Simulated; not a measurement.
**Magnetic state of EuN from several starts**

Wanted: the moments of EuN and the energy of each order that was tried.

Method: LDA with U = 6 eV on Eu f; plane-wave spin-polarised DFT, collinear, default PAW files, self-consistent single point.

### 1. The starting structure

It takes space group Fm-3m (No. 225, cubic). The conventional cell has a = 5.014 Å, b = 5.014 Å, c = 5.014 Å, α = 90.00°, β = 90.00°, γ = 90.00°. Eu has 6 N at 2.51 Å nearest. Nearest to N lie 6 Eu at 2.51 Å. Farther neighbours and most contacts between anions are not listed.

Structure file:

```
Eu N
1.0
     0.00000    2.50700    2.50700
     2.50700    0.00000    2.50700
     2.50700    2.50700    0.00000
Eu N
1 1
Cartesian
  0.0000 0.0000 0.0000
  2.5070 2.5070 2.5070
```

### 2. Run 1 (ferro +)

A self-consistent run from these starting moments shows which magnetic state they lead to.

All moments start parallel, the simplest order.

input.yaml

```yaml
crystal:
  lattice:
    - [0.0, 2.507, 2.507]
    - [2.507, 0.0, 2.507]
    - [2.507, 2.507, 0.0]
  atoms:
    - { symbol: Eu, position: [0.0, 0.0, 0.0], spin: 7.0 }
    - { symbol: "N", position: [0.5, 0.5, 0.5] }
magnetization:
  spin_polarized: true
kpoints:
  mp_grid: { grid: [10, 10, 10] }
hamiltonian:
  xc: lda
  hubbard:
    sites: [{ species: Eu, l: f, u_eff: 6.0 }]
    projectors: ortho-atomic
scf:
  occupations: { method: fermi_dirac, width: 0.05 }
  lower_state_search: "off"
checkpoint:
  write: ground.run
  compress: false
  write_wavefunctions: false
  write_every: 100000
```

Command:

```console
$ dft run input.yaml --threads 4 --pin off --max-ram 8192MiB --backend cpu --events-out ev --progress --plain --runs-dir out
```

Numbers of over 12 decimals in the logs are rounded to 6 here.

The log of the run:

```text
Engine: dft, aarch64-unknown-linux-gnu
Pseudopotentials: kind: paw
Pseudopotential: Eu, paw, valence charge 17, recommended cutoff 420 eV (normal), Eu.paw
Pseudopotential: N, paw, valence charge 5, recommended cutoff 420 eV (normal), N.paw
Functional definition: SPW92
  exchange = slater_x
  correlation = pw_c
Crystal: 2 atoms, lattice volume = 31.513 Å³
Basis set: ecut = 420 eV, 609 PW (Γ)
Bands: 19, of which v1, the nominal top of the filled ones, is band 11 counted from 1 (10 counted from 0)
Symmetry: 48 space group operations
Space group: Fm-3m (ITA 225), of the structure as read, at distance tolerance 3.2e-5 Å
Magnetic group: BNS 225.116 (UNI 1618), of the structure as read, at distance tolerance 3.2e-5 Å
k-points: 47 of 1000
Non-local potential: Eu, projectors of the file, l = 0: 3, l = 1: 2, l = 2: 2, l = 3: 3
Non-local potential: N, projectors of the file, l = 0: 2, l = 1: 2, l = 2: 1
PAW form: soft (Blöchl's): semilocal exchange-correlation on the pseudo side does not see the compensation charge
PAW frozen core: Eu, regenerated for the run's functional, and the local potential with it (the file was generated under x = pbe(κ = 0.804, μ = 0.219515), c = pbe(β = 0.066725))
PAW frozen core: N, regenerated for the run's functional, and the local potential with it (the file was generated under x = pbe(κ = 0.804, μ = 0.219515), c = pbe(β = 0.066725))
PAW one-centre angular grid: Eu, 590 points (default); XC on 64 Gauss nodes
PAW one-centre angular grid: N, 110 points (default); XC on 64 Gauss nodes
Initial density: superposition of atomic densities (chi_scale 0.1, normalization cell)
Starting moments: Σ|m| = 7 μB on 1 of 2 sites
Initial wavefunctions: pseudopotential atomic-orbital guess
Functional: x = slater, c = lda
SCF iter   1: F=—  HF=-8939.262744 eV  |F-HF|=—  |Δ(HF+E_count)|=         —  Δρ=2.88e-1 (↑2.45e-1 ↓2.88e-1)  dr2=8.47e0  dr2_m=1.93e1  M=6.000 μB ∫|m|=6.604 μB  β_m=1.00  ethr=3.10e-3  ⟨swp⟩=5.7  Hψ=7597  notcnv=0
preconditioner: auto → Kerker (q_TF=auto, 2.570 Å⁻¹)  [metal: Δε(μ)=0.014 eV  Ē_g=14.130 eV  σ=0.050 eV  W_gap=0.07  n_scr=14 (ndim 8)  ℏωp=29.6 eV  f_vac=0.000  D(μ)=2.94/eV (n_scr^D=26)]
spin=Collinear: Kerker preconditioning applied to the charge; magnetization (m = ρ↑ − ρ↓) channel mixes plain (no charge-response kernel on spin).
SCF iter   2: F=—  HF=-8933.198305 eV  |F-HF|=—  |Δ(HF+E_count)|=    6.06e0  Δρ=1.07e-1 (↑1.07e-1 ↓4.12e-2)  dr2=1.45e0  dr2_m=1.46e0  M=6.525 μB ∫|m|=7.199 μB  β_m=1.00  ethr=3.10e-3  ⟨swp⟩=3.0  Hψ=5010  notcnv=0  defer=98
SCF iter   3: F=—  HF=-8934.773312 eV  |F-HF|=—  |Δ(HF+E_count)|=    1.58e0  Δρ=2.43e-2 (↑1.70e-2 ↓2.43e-2)  dr2=6.68e-1  dr2_m=3.08e-2  M=6.084 μB ∫|m|=7.038 μB  β_m=0.30  ethr=3.10e-3  ⟨swp⟩=3.0  Hψ=4212  notcnv=0  defer=101
SCF iter   4: F=—  HF=-8937.900965 eV  |F-HF|=—  |Δ(HF+E_count)|=    3.13e0  Δρ=1.37e-2 (↑1.37e-2 ↓1.30e-2)  dr2=8.18e-2  dr2_m=2.07e-2  M=6.147 μB ∫|m|=7.088 μB  β_m=1.00  ethr=3.04e-3  ⟨swp⟩=2.9  Hψ=3660  notcnv=0  defer=96
SCF iter   5: F=—  HF=-8939.490302 eV  |F-HF|=—  |Δ(HF+E_count)|=    1.59e0  Δρ=1.56e-2 (↑1.56e-2 ↓5.01e-3)  dr2=1.30e-1  dr2_m=9.54e-3  M=6.166 μB ∫|m|=7.207 μB  β_m=1.00  ethr=3.72e-4  ⟨swp⟩=2.3  Hψ=3478  notcnv=0  defer=96
SCF iter   6: F=—  HF=-8940.025556 eV  |F-HF|=—  |Δ(HF+E_count)|=   5.35e-1  Δρ=3.61e-3 (↑3.43e-3 ↓3.61e-3)  dr2=7.99e-3  dr2_m=2.03e-3  M=6.066 μB ∫|m|=7.188 μB  β_m=0.30  ethr=3.72e-4  ⟨swp⟩=2.9  Hψ=4114  notcnv=0  defer=99
SCF iter   7: F=—  HF=-8940.234860 eV  |F-HF|=—  |Δ(HF+E_count)|=   2.09e-1  Δρ=8.73e-3 (↑8.73e-3 ↓3.92e-3)  dr2=1.45e-2  dr2_m=9.29e-3  M=6.027 μB ∫|m|=7.150 μB  β_m=0.30  ethr=3.63e-5  ⟨swp⟩=2.6  Hψ=3732  notcnv=0  defer=96
SCF iter   8: F=—  HF=-8940.332711 eV  |F-HF|=—  |Δ(HF+E_count)|=   9.79e-2  Δρ=2.95e-3 (↑2.95e-3 ↓2.89e-3)  dr2=3.87e-4  dr2_m=2.38e-3  M=6.033 μB ∫|m|=7.177 μB  β_m=0.30  ethr=3.63e-5  ⟨swp⟩=2.1  Hψ=3206  notcnv=0  defer=95
SCF iter   9: F=—  HF=-8940.381729 eV  |F-HF|=—  |Δ(HF+E_count)|=   4.90e-2  Δρ=2.92e-3 (↑2.92e-3 ↓2.40e-3)  dr2=3.16e-4  dr2_m=1.98e-3  M=6.029 μB ∫|m|=7.179 μB  β_m=0.30  ethr=1.76e-6  ⟨swp⟩=2.3  Hψ=3238  notcnv=0  defer=94
Mixer restart at iter 9: flushing history
spin-set hold released at iteration 9 (site moments contracting): the magnetisation degrees of freedom join the quasi-Newton model from the next iteration; the mixer history was flushed
SCF iter  10: F=—  HF=-8940.406455 eV  |F-HF|=—  |Δ(HF+E_count)|=   2.47e-2  Δρ=2.08e-3 (↑2.08e-3 ↓1.99e-3)  dr2=1.06e-5  dr2_m=1.19e-3  M=6.027 μB ∫|m|=7.187 μB  β_m=0.65  ethr=1.44e-6  ⟨swp⟩=2.1  Hψ=3155  notcnv=0  defer=94
SCF iter  11: F=—  HF=-8940.432945 eV  |F-HF|=—  |Δ(HF+E_count)|=   2.65e-2  Δρ=4.98e-3 (↑4.98e-3 ↓1.16e-3)  dr2=7.79e-3  dr2_m=1.94e-3  M=6.010 μB ∫|m|=7.178 μB  β_m=0.44  ethr=4.82e-8  ⟨swp⟩=3.6  Hψ=4976  notcnv=0  defer=94
SCF iter  12: F=—  HF=-8940.431904 eV  |F-HF|=—  |Δ(HF+E_count)|=   1.04e-3  Δρ=9.90e-4 (↑9.90e-4 ↓6.87e-4)  dr2=1.12e-4  dr2_m=1.85e-4  M=6.017 μB ∫|m|=7.197 μB  β_m=0.72  ethr=4.82e-8  ⟨swp⟩=3.7  Hψ=4521  notcnv=0  defer=96
SCF iter  13: F=—  HF=-8940.431958 eV  |F-HF|=—  |Δ(HF+E_count)|=   5.49e-5  Δρ=4.27e-4 (↑4.27e-4 ↓3.25e-4)  dr2=3.13e-5  dr2_m=3.47e-5  M=6.016 μB ∫|m|=7.201 μB  β_m=0.86  ethr=4.82e-8  ⟨swp⟩=2.3  Hψ=2927  notcnv=0  defer=96
SCF iter  14: F=—  HF=-8940.431973 eV  |F-HF|=—  |Δ(HF+E_count)|=   1.46e-5  Δρ=2.46e-4 (↑2.46e-4 ↓3.47e-5)  dr2=1.61e-5  dr2_m=5.13e-6  M=6.016 μB ∫|m|=7.207 μB  β_m=0.93  ethr=4.82e-8  ⟨swp⟩=2.0  Hψ=2547  notcnv=0  defer=96
SCF iter  15: F=—  HF=-8940.431972 eV  |F-HF|=—  |Δ(HF+E_count)|=   7.47e-7  Δρ=5.66e-5 (↑5.66e-5 ↓1.19e-5)  dr2=8.30e-7  dr2_m=3.07e-7  M=6.015 μB ∫|m|=7.207 μB  β_m=0.78  ethr=4.82e-8  ⟨swp⟩=2.3  Hψ=2400  notcnv=0  defer=96
SCF iter  16: F=-8940.431972 eV  HF=-8940.431972 eV  |F-HF|=4.64e-10  |Δ(HF+E_count)|=   4.02e-8  Δρ=4.36e-6 (↑4.36e-6 ↓3.59e-6)  dr2=2.76e-9  dr2_m=3.44e-9  M=6.015 μB ∫|m|=7.207 μB  ethr=4.55e-10  ⟨swp⟩=5.5  Hψ=7026  notcnv=0
SCF 1 converged in 16 iterations: F = -8940.431972 eV  dr2 = 2.76e-9
  greatest PAW one-centre occupation: 1.001 electrons in one spin orbital (limit 2), on the Eu atom at site 0 (counted from 0), in its partial waves of l = 0
SCF converged after 16 iterations
Magnetization: 6.0149 μB (14.0075 up, 7.9925 down)
Absolute magnetization: 7.2070 μB (∫|ρ↑−ρ↓|, with the PAW one-centre terms)
Spin contamination: 0.5464 ħ² per cell (⟨S²⟩ above its minimum at these occupations)
Per-site moments (μB) at R_I (Å): [(6.393609, 1.034138), (-0.580340, 1.034138)]
Free energy (F): -8940.431972 eV
Harris-Foulkes:  -8940.431972 eV  (|F-HF|=4.64e-10)
Internal energy: -8940.416663 eV  (E = F + TS)
E sigma→0 (E₀):  -8940.424317 eV
Entropy (-TS):   -0.015310 eV (-7.655 meV/atom)
Fermi energy:    12.664746 eV
--- Per-component energies (eV) ---
  E_band       = 66.057405
  E_kinetic    = 490.895802
  E_local      = -1747.612531  (includes V_loc(G=0)·N_el)
  E_nonlocal   = 510.414571
  E_hartree    = 674.989472
  E_xc         = -240.306761
  E_vxc        = -285.042450  (∫ρ·V_xc dr)
  E_hubbard    = 1.096049  (on-site DFT+U / exact-exchange correction)
  E_vhub       = -17.822107  (the Hubbard potential's part of the band-sum identity)
  E_paw        = -6297.841195  (= ΣΔE_a)
  E_vpaw       = -234.756523  (= ΣTr[D̂ρ^β])
  E_aug_tail   = 0.000088  (compensation charges beyond the density's cutoff)
  E_ewald      = -2333.267092
  E_core_change = 1.214932  (= ΣΔE_core)
  E_smearing   = -0.015310  (= −TS)
  E_closure    = -0.000000  (closes the sum)
  Σ components = -8940.431972   (vs F -8940.431972, Δ=0.00e0)
Occupation matrices written to <dir>
```

The job ended after 1.7 s (4 threads of Arm Neoverse V1, shared host; peak memory 0.32 GiB; 5.4 s of CPU time).

The column dr2 measures how far the density is from self-consistency, as an energy; F and HF (Harris–Foulkes) agree once it is small.

Site moment by atom:

```csv
atom,site moment (μB)
Eu1,6.39
N2,-0.58
```

The run ends ferromagnetic, with moments up to 6.39 μB.

### 3. Order 2, typed as antiferro q=(0,1/2,1/2) +−

Wavevectors q are in fractions of the reciprocal vectors of the first cell as typed.

Now an order with opposed moments, at the same cutoff and smearing.

The cell is doubled to 4 atoms to hold this order.

input.yaml, the sections that differ from step 2:

```yaml
crystal:
  lattice:
    - [0.0, 2.507, 2.507]
    - [5.014, 0.0, 5.014]
    - [5.014, 2.507, 2.507]
  atoms:
    - { symbol: Eu, position: [0.0, 0.0, 0.0], spin: 7.0 }
    - { symbol: Eu, position: [0.0, 0.5, 0.0], spin: -7.0 }
    - { symbol: "N", position: [0.5, 0.0, 0.5] }
    - { symbol: "N", position: [0.5, 0.5, 0.5] }
kpoints:
  mp_grid: { grid: [10, 5, 10] }
# magnetization, hamiltonian, scf, checkpoint: as in step 2
```

The log of the run:

```text
basis.fft_grid_basis auto: the FFT boxes are laid along the combinations [[1, 0, 0], [0, 1, -1], [-1, 0, 1]] of the cell's own vectors, 3.545, 3.545 and 5.014 Å long. The dense box has 24×24×36 points. Along the cell's own vectors, as sized, it would have 24×48×45, 2.50 times as many. basis.fft_grid_basis: typed keeps the cell's own vectors: state it where this run's energies or levels are differenced outside the engine with another run's, or held beside a run that keeps those vectors.
[...]
Crystal: 4 atoms, lattice volume = 63.026 Å³
Basis set: ecut = 420 eV, 1245 PW (Γ), FFT grids on a1, a2−a3, −a1+a3
Bands: 35, of which v1, the nominal top of the filled ones, is band 22 counted from 1 (21 counted from 0)
Symmetry: 16 space group operations
[...]
k-points: 63 of 500
[...]
Starting moments: Σ|m| = 14 μB on 2 of 4 sites
Starting magnetic order: antiferromagnet; a translation exchanges its spin sublattices: spin-degenerate at every k-point
[...]
SCF iter   1: F=—  HF=-17878.863151 eV  |F-HF|=—  |Δ(HF+E_count)|=         —  Δρ=2.70e-1 (↑2.70e-1 ↓2.70e-1)  dr2=1.53e1  dr2_m=3.98e1  M=0.000 μB ∫|m|=12.823 μB  β_m=1.00  ethr=3.10e-3  ⟨swp⟩=5.3  Hψ=8405  notcnv=0  defer=30
[...]
SCF iter  79: F=—  HF=-17880.671897 eV  |F-HF|=—  |Δ(HF+E_count)|=   7.04e-4  Δρ=8.94e-4 (↑8.94e-4 ↓8.94e-4)  dr2=9.86e-4  dr2_m=2.12e-4  M=0.000 μB ∫|m|=13.643 μB  ethr=9.31e-7  ⟨swp⟩=10.8  Hψ=15705  notcnv=0
[...]
iteration 79: the SCF's residuals had fallen too slowly under its mixing. It goes on by minimising its free energy, and can end on another state than longer mixing would; under `scf.algorithm: density_mixing` no SCF does so, but by `scf.convergence.dm_fallback`
SCF iter  80: F=—  HF=-17880.672195 eV  |F-HF|=—  |Δ(HF+E_count)|=   2.98e-4  Δρ=2.48e-4 (↑2.48e-4 ↓2.48e-4)  dr2=1.81e-5  dr2_m=2.56e-5  M=0.000 μB ∫|m|=13.652 μB  ethr=9.31e-7  ⟨swp⟩=12.9  Hψ=21472  notcnv=0
[...]
SCF iter  86: F=-17881.102685 eV  HF=-17881.102685 eV  |F-HF|=1.12e-9  |Δ(HF+E_count)|=  1.42e-10  Δρ=1.18e-6 (↑1.18e-6 ↓1.18e-6)  dr2=1.59e-9  dr2_m=1.28e-10  M=0.000 μB ∫|m|=12.583 μB  ethr=3.77e-12  ⟨swp⟩=1.9  Hψ=7506  notcnv=0
the search or the solves at the SCF's close seem to have found levels that the self-consistency loop had missed (the run counts 2). By its estimate they hold under 1e-12 electrons; where the run keeps them, the occupations were computed again with them
SCF 1 converged in 86 iterations: F = -17881.102685 eV  dr2 = 1.59e-9
[...]
SCF converged after 86 iterations
Magnetization: 0.0000 μB (22.0000 up, 22.0000 down)
Absolute magnetization: 12.5828 μB (∫|ρ↑−ρ↓|, with the PAW one-centre terms)
[...]
Per-site moments (μB) at R_I (Å): [(6.035721, 1.034138), (-6.035721, 1.034138), (0.075767, 1.034138), (-0.075767, 1.034138)]
Free energy (F): -17881.102685 eV
[...]
Internal energy: -17881.076775 eV  (E = F + TS)
E sigma→0 (E₀):  -17881.089730 eV
Entropy (-TS):   -0.025910 eV (-6.477 meV/atom)
Fermi energy:    13.393149 eV
[...]
--- Band table (eV; the first three rows and the last of 126) ---
  k-point 0 ↑: bands = [... 18 lower, 13.3752, 13.3752, 13.6732, 13.8597, 13.8597, 14.1847, 16.5747, 16.5747, ... 9 higher]
  k-point 1 ↑: bands = [... 18 lower, 12.8472, 13.1318, 13.2165, 13.5127, 13.9529, 14.4208, 16.6551, 16.8197, ... 9 higher]
  k-point 2 ↑: bands = [... 18 lower, 12.2633, 12.3930, 12.5517, 12.7847, 13.6579, 15.4899, 16.8628, 17.4625, ... 9 higher]
  k-point 62 ↓: bands = [... 18 lower, 12.4664, 12.4664, 12.5603, 12.5603, 13.5073, 16.2911, 16.2911, 18.0440, ... 9 higher]
Occupation matrices written to <dir>
```

Elapsed: 28 s, on 4 threads; peak memory 0.74 GiB.

Site moment by atom:

```csv
atom,site moment (μB)
Eu1,6.04
Eu2,-6.04
N3,0.08
N4,-0.08
```

The run ends antiferromagnetic, with moments up to 6.04 μB, 59.7 meV an atom below the first run in free energy.

### 4. Order 3, typed as antiferro q=(0,0,1/2) +−

The density is converged from the given moments; the state reached depends on that start.

The cell is doubled to 4 atoms to hold this order.

This run holds the same structure in another cell (b 7.091 → 3.545 Å, c 6.141 → 7.091 Å, α 30.0 → 60.0°, β 54.7 → 60.0°).

input.yaml, the sections that differ from step 3:

```yaml
crystal:
  lattice:
    - [0.0, 2.507, 2.507]
    - [2.507, 0.0, 2.507]
    - [5.014, 5.014, 0.0]
  atoms:
    - { symbol: Eu, position: [0.0, 0.0, 0.0], spin: 7.0 }
    - { symbol: Eu, position: [0.0, 0.0, 0.5], spin: -7.0 }
    - { symbol: "N", position: [0.5, 0.5, 0.25] }
    - { symbol: "N", position: [0.5, 0.5, 0.75] }
kpoints:
  mp_grid: { grid: [10, 10, 5] }
# magnetization, hamiltonian, scf, checkpoint: as in step 3
```

The log of the run:

```text
[...]
Crystal: 4 atoms, lattice volume = 63.026 Å³
Basis set: ecut = 420 eV, 1219 PW (Γ)
Bands: 35, of which v1, the nominal top of the filled ones, is band 22 counted from 1 (21 counted from 0)
Symmetry: 12 space group operations
[...]
k-points: 58 of 500
[...]
Starting moments: Σ|m| = 14 μB on 2 of 4 sites
[...]
Per-site moments (μB) at R_I (Å): [(6.399722, 1.034138), (-6.399722, 1.034138), (-1.3279865033905055e-16, 1.034138), (9.687643141546021e-17, 1.034138)]
Free energy (F): -17880.727608 eV
[...]
Internal energy: -17880.688073 eV  (E = F + TS)
E sigma→0 (E₀):  -17880.707841 eV
Entropy (-TS):   -0.039536 eV (-9.884 meV/atom)
Fermi energy:    12.815556 eV
[...]
Occupation matrices written to <dir>
[key lines of the parts left out:]
SCF converged after 21 iterations
Magnetization: 0.0000 μB (22.0000 up, 22.0000 down)
```

Elapsed: 4 s, on 4 threads; peak memory 0.52 GiB.

Site moment by atom:

```csv
atom,site moment (μB)
Eu1,6.40
Eu2,-6.40
N3,0.00
N4,0.00
```

The run ends antiferromagnetic, with moments up to 6.40 μB, 34.1 meV an atom above the first run in free energy.

### 5. Ranking

Lowest of the starts tried; no proof of the ground state. Ranking, by row:

```csv
typed order,final state,order kept,energy over the lowest (meV an atom),energy (meV a magnetic atom),largest moment (μB),net moment (μB a cell),atoms
"antiferro q=(0,1/2,1/2) +-",antiferromagnetic,yes,0,0,6.036,0,4
ferro +,ferromagnetic,yes,59.69,119.4,6.394,6.015,2
"antiferro q=(0,0,1/2) +-",antiferromagnetic,yes,93.77,187.5,6.4,0,4
```

### 6. Against a Heisenberg model

Couplings from a run on the lowest state (constrained moments), for some of the shells:

```csv
pair,distance (Å),mean J (meV),range within the shell (meV)
Eu–Eu,3.55,0.576,1.2
Eu–Eu,5.01,-0.444,2.4
Eu–Eu,6.14,0.0604,0
Eu–Eu,7.09,0.0783,0.12
Eu–Eu,7.93,0.0607,0.12
Eu–Eu,8.68,0.00455,0
Eu–Eu,9.38,0.00296,0.011
Eu–Eu,10.03,0.0612,0.038
```

With E = −Σ J e·e over ordered pairs, summed pair by pair out to 10.64 Å, the orders cost (meV a magnetic atom):

```csv
typed order,self-consistent,from the couplings
"antiferro q=(0,1/2,1/2) +-",0.0,0.0
ferro +,119.4,-6.6
"antiferro q=(0,0,1/2) +-",187.5,-1.3
```

### 7. Results

```yaml
lowest_state_found: antiferromagnetic (typed antiferro q=(0,1/2,1/2) +−)
largest_site_moment_in_that_state: 6.04 μB
net_moment_a_cell_in_that_state: 0 μB
next_state: ferromagnetic, 119 meV a magnetic atom higher
```

**Reading.** Of the runs that finished, the antiferromagnetic state from the start «antiferro q=(0,1/2,1/2) +−» lies lowest, with moments up to 6.04 μB, 119 meV a magnetic atom below the next, a ferromagnetic state. The moments on Eu change by no more than 6 % between the orders, so they keep their size. A coupling run on the lowest state with moments reads a negative rotation (-19 meV a cell at q = (0.00, 0.40, 0.40) of its cell, a point of a coarse mesh), so another order, collinear or not, may lie lower; for orders in the ranking the self-consistent energies outweigh this reading. The couplings rank the orders otherwise than the self-consistent runs; why was not tested.

To bear in mind: Only free energies at a smearing of 0.05 eV are compared; with states at the Fermi level the differences shift at zero width. Only the starts of this study were tried, which is no proof of the ground state: further patterns and wavevectors are not in the ranking. The cell is a database entry; whether it is the phase that this substance takes at low temperature was not checked, so the results belong to this structure alone. The program's own search for lower states was off in the run that this rests on. The orders may have ended in unlike orbital states under U, so the ranking may not be one of magnetic orders alone and the state may not be the lowest. Open f shells have many stationary orbital fillings and no spin–orbit coupling acts here, so the state need not be the lowest and spin-only moments miss the orbital part.

[Logs and program files are shortened in this print: banners, set-up blocks, solver, clock and traceback lines can be left out without a mark of their own.]

[Logs are printed without paths, hosts, clocks, repeated set-up lines and the standing remarks that a program may print on its own settings, such as how far it seeks lower states.]

[Hosts, paths, dates, database ids (printed as entryN), source tags and the programs' standing remarks are cut or masked in the printed files.]

[Where a cell is said to come from a database of computed structures, the database is the Materials Project.]
